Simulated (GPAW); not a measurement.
# Energy-loss spectra of KBr at finite momentum

What would EELS show for KBr at finite q?

Program: GPAW 26.7.0. Level of theory: DFT, PBE, plane-wave PAW (GPAW data sets), scalar-relativistic, RPA, finite momentum transfer. Results are calculated unless marked as measured.

### 1. Starting point

Symmetry: Fm-3m, No. 225, cubic system. The conventional cell has a = 6.600 Å, b = 6.600 Å, c = 6.600 Å, α = 90.00°, β = 90.00°, γ = 90.00°. Br has 6 K at 3.30 Å nearest. Nearest to K lie 6 Br at 3.30 Å. Farther neighbours and most contacts between anions are not listed.

Coordinates:

```
Br K
1.0
     0.00000    3.30000    3.30000
     3.30000    0.00000    3.30000
     3.30000    3.30000    0.00000
Br K
1 1
Cartesian
  3.3000 3.3000 3.3000
  0.0000 0.0000 0.0000
```

### 2. Bands for the response

At the fixed density, many empty bands are solved on the mesh of the response, since the spectrum sums over them.

This step: DFT, PBE, plane-wave PAW (GPAW data sets), scalar-relativistic, bands at fixed density (GPAW 26.7.0).

Input file nscf.py:

```python
from ase.dft.bandgap import bandgap
from gpaw import GPAW, FermiDirac

calc = GPAW('gs.gpw').fixed_density(kpts={'size': (9, 9, 9), 'gamma': True}, nbands=67, convergence={'bands': 61},
                                    occupations=FermiDirac(0.001), txt='nscf.txt')
print('gap (eV)', bandgap(calc, output=None)[0])
print('direct gap (eV)', bandgap(calc, direct=True, output=None)[0])
print('top band over the Fermi level (eV)', min(calc.get_eigenvalues(kpt=k)[60] for k in range(len(calc.get_ibz_k_points()))) - calc.get_fermi_level())
calc.write('full.gpw', mode='all')
```

The run is started by

```console
OMP_NUM_THREADS=1 python nscf.py
```

Numbers of over 12 decimals in the logs are rounded to 6 here.

Log:

```text
Diagonalizing LCAO Hamiltonian
Converting LCAO to pw mode
convergence criteria:
- Maximum integral of absolute [eigenst]ate change: 4e-08 eV^2 / valence electron
maximum number of iterations: 150

SCF iterations
|iter     |      energy | eigst |  dens |
|iter:   1||             | +4.05 |       |
|iter:   2||             | +2.78 |       |
|iter:   3||             | +1.54 |       |
[...]
|iter:  15||             | -6.95 |       |
|iter:  16||             | -7.23 |       |
|iter:  17||             | -7.49c|       |
SCF steps: 17
  __  _  _
 | _ |_)|_||  |
 |__||  | ||/\| - 26.7.0

Versions:
  Python: 3.12.14
  ASE:    3.29.0
  Numpy:  2.5.5
  Scipy:  1.18.1
  Libxc:  7.0.0

Input parameters:
  mode=PW(ecut=500.0),
  convergence={'bands': 61},
  gpts=array([25, 25, 25]),
  kpts=MonkhorstPack(size=(9, 9, 9), gamma=True),
  maxiter=150,
  nbands=67,
  occupations=Occupations(name='fermi-dirac', width=0.001, fixmagmom=False),
  parallel={},
  xc=XC(name='PBE')

--- standard output ---
gap (eV) 4.441543
direct gap (eV) 4.441543
top band over the Fermi level (eV) 37.913330
```

The job ended after 1.9 min (1 thread of Arm Neoverse V1, shared host; peak memory 0.23 GiB).

Read-outs, printed or worked out from the files:

- gap on the k-mesh: 4.442 eV
- direct gap on the mesh: 4.442 eV

### 3. Loss at finite momentum

The inverse dielectric function at finite momentum is what electrons and inelastic X-rays measure.

This step: DFT, PBE, plane-wave PAW (GPAW data sets), scalar-relativistic, RPA, finite momentum transfer (GPAW 26.7.0).

Input file eels.py:

```python
import numpy as np
from gpaw.response.df import DielectricFunction

df = DielectricFunction('full.gpw', frequencies={'type': 'nonlinear', 'domega0': 0.03, 'omega2': 8},
                        ecut=50,
                        eta=0.15,
                        nbands=61,
                        txt='df.txt')
for i, q_c in enumerate([[0.1111111111, 0.0000000000, 0.0000000000], [0.2222222222, 0.0000000000, 0.0000000000], [0.3333333333, 0.0000000000, 0.0000000000], [0.4444444444, 0.0000000000, 0.0000000000]]):
    df.get_eels_spectrum(xc='RPA', q_c=np.array(q_c), filename=f'eels_{i}.csv')
```

The run is started by

```console
OMP_NUM_THREADS=1 python eels.py
```

Log:

```text
Using integrator: PointIntegrator
NonLinearFrequencyDescriptor(from 0.000 to 73.623 eV, 511 points)
Nonperiodic BCs:  [False False False]
Using integrator: PointIntegrator
NonLinearFrequencyDescriptor(from 0.000 to 73.623 eV, 511 points)
Nonperiodic BCs:  [False False False]

Calculating chi0 body with:
    Ground state adapter containing:
    Number of spins: 1
    Number of kpoints: 729
    Number of irreducible kpoints: 35
    Number of completely occupied states: 8
    Number of partially occupied states: 8

    Linear response parametrization:
    q_c: [0.1111111111, 0.0, 0.0]
    Number of frequency points: 511
    Planewave cutoff: 50.0
    Number of bands: 61
    Number of planewaves: 59
    Broadening (eta): 0.15

Integrating chi0 body.

Symmetries of q_c:
    Direct symmetries (Uq -> q): 6
    Indirect symmetries (TUq -> q): 0
In total 6 allowed symmetries.

165 groups of equivalent kpoints. 77.366255% reduction.

Integral kind: spectral function
```

Wall time 85 s (1 thread); peak memory 0.29 GiB.

This step gave:

```
centre of weight of the strongest loss peak in the window : 12.32 eV
```

The loss function −Im 1/ε(q,E) has structure finer than the step of the table below, so its rows give means over 2 eV, whole bins alone (the curve runs from 0 to 36 eV). Peaks (eV: height): q = 0.18 Å⁻¹ 11.6: 0.942, 12.8: 1.01, 24.7: 0.834, 27.6: 0.961; q = 0.37 Å⁻¹ 11.7: 0.882, 12.9: 0.956, 24.7: 0.841, 27.6: 0.880; q = 0.55 Å⁻¹ 12.9: 0.854, 19.7: 0.830, 24.7: 0.821, 27.1: 0.875; q = 0.73 Å⁻¹ 16.9: 0.796, 19.7: 0.831, 24.7: 0.783, 27.1: 0.848.

The momentum lies along (-0.58, 0.58, 0.58). Loss function −Im 1/ε(q,E) against energy loss; means over each step:

```tsv
energy loss (eV)	q = 0.18 Å⁻¹	q = 0.37 Å⁻¹	q = 0.55 Å⁻¹	q = 0.73 Å⁻¹
2	0.00218	0.00198	0.00174	0.00147
4	0.0141	0.00895	0.00571	0.00422
6	0.0849	0.0749	0.0593	0.0416
8	0.276	0.256	0.228	0.190
10	0.339	0.324	0.301	0.266
12	0.855	0.797	0.710	0.602
14	0.406	0.392	0.361	0.321
16	0.476	0.476	0.474	0.456
18	0.498	0.508	0.523	0.523
20	0.639	0.651	0.665	0.669
22	0.544	0.555	0.565	0.569
24	0.614	0.613	0.605	0.599
26	0.529	0.521	0.516	0.509
28	0.713	0.681	0.651	0.623
30	0.424	0.429	0.431	0.417
32	0.535	0.545	0.550	0.536
34	0.531	0.533	0.524	0.510
```

### 4. Results

| Property | Result |
| --- | --- |
| centre of weight of the strongest loss peak in the window (loss at finite momentum, q = 0.18 per Å) | 12.3 eV |

What this shows: At q = 0.18 Å⁻¹ the loss function has distinct maxima near 12.9 eV, 16.7 eV, 24.7 eV and 27.6 eV. Heights and fine structure depend on the k-mesh and the broadening typed. The window ends at 36 eV, and stronger loss can lie above it. Excitons are missing, and the PBE gap sets the onset of loss too low as a rule.

[Machine, clock and banner lines and Python warnings are left out of the logs.]

[Logs are printed without paths, hosts, clocks, repeated set-up lines and the standing remarks that a program may print on its own settings, such as how far it seeks lower states.]

[Hosts, paths, dates, database ids (printed as entryN), source tags and the programs' standing remarks are cut or masked in the printed files.]
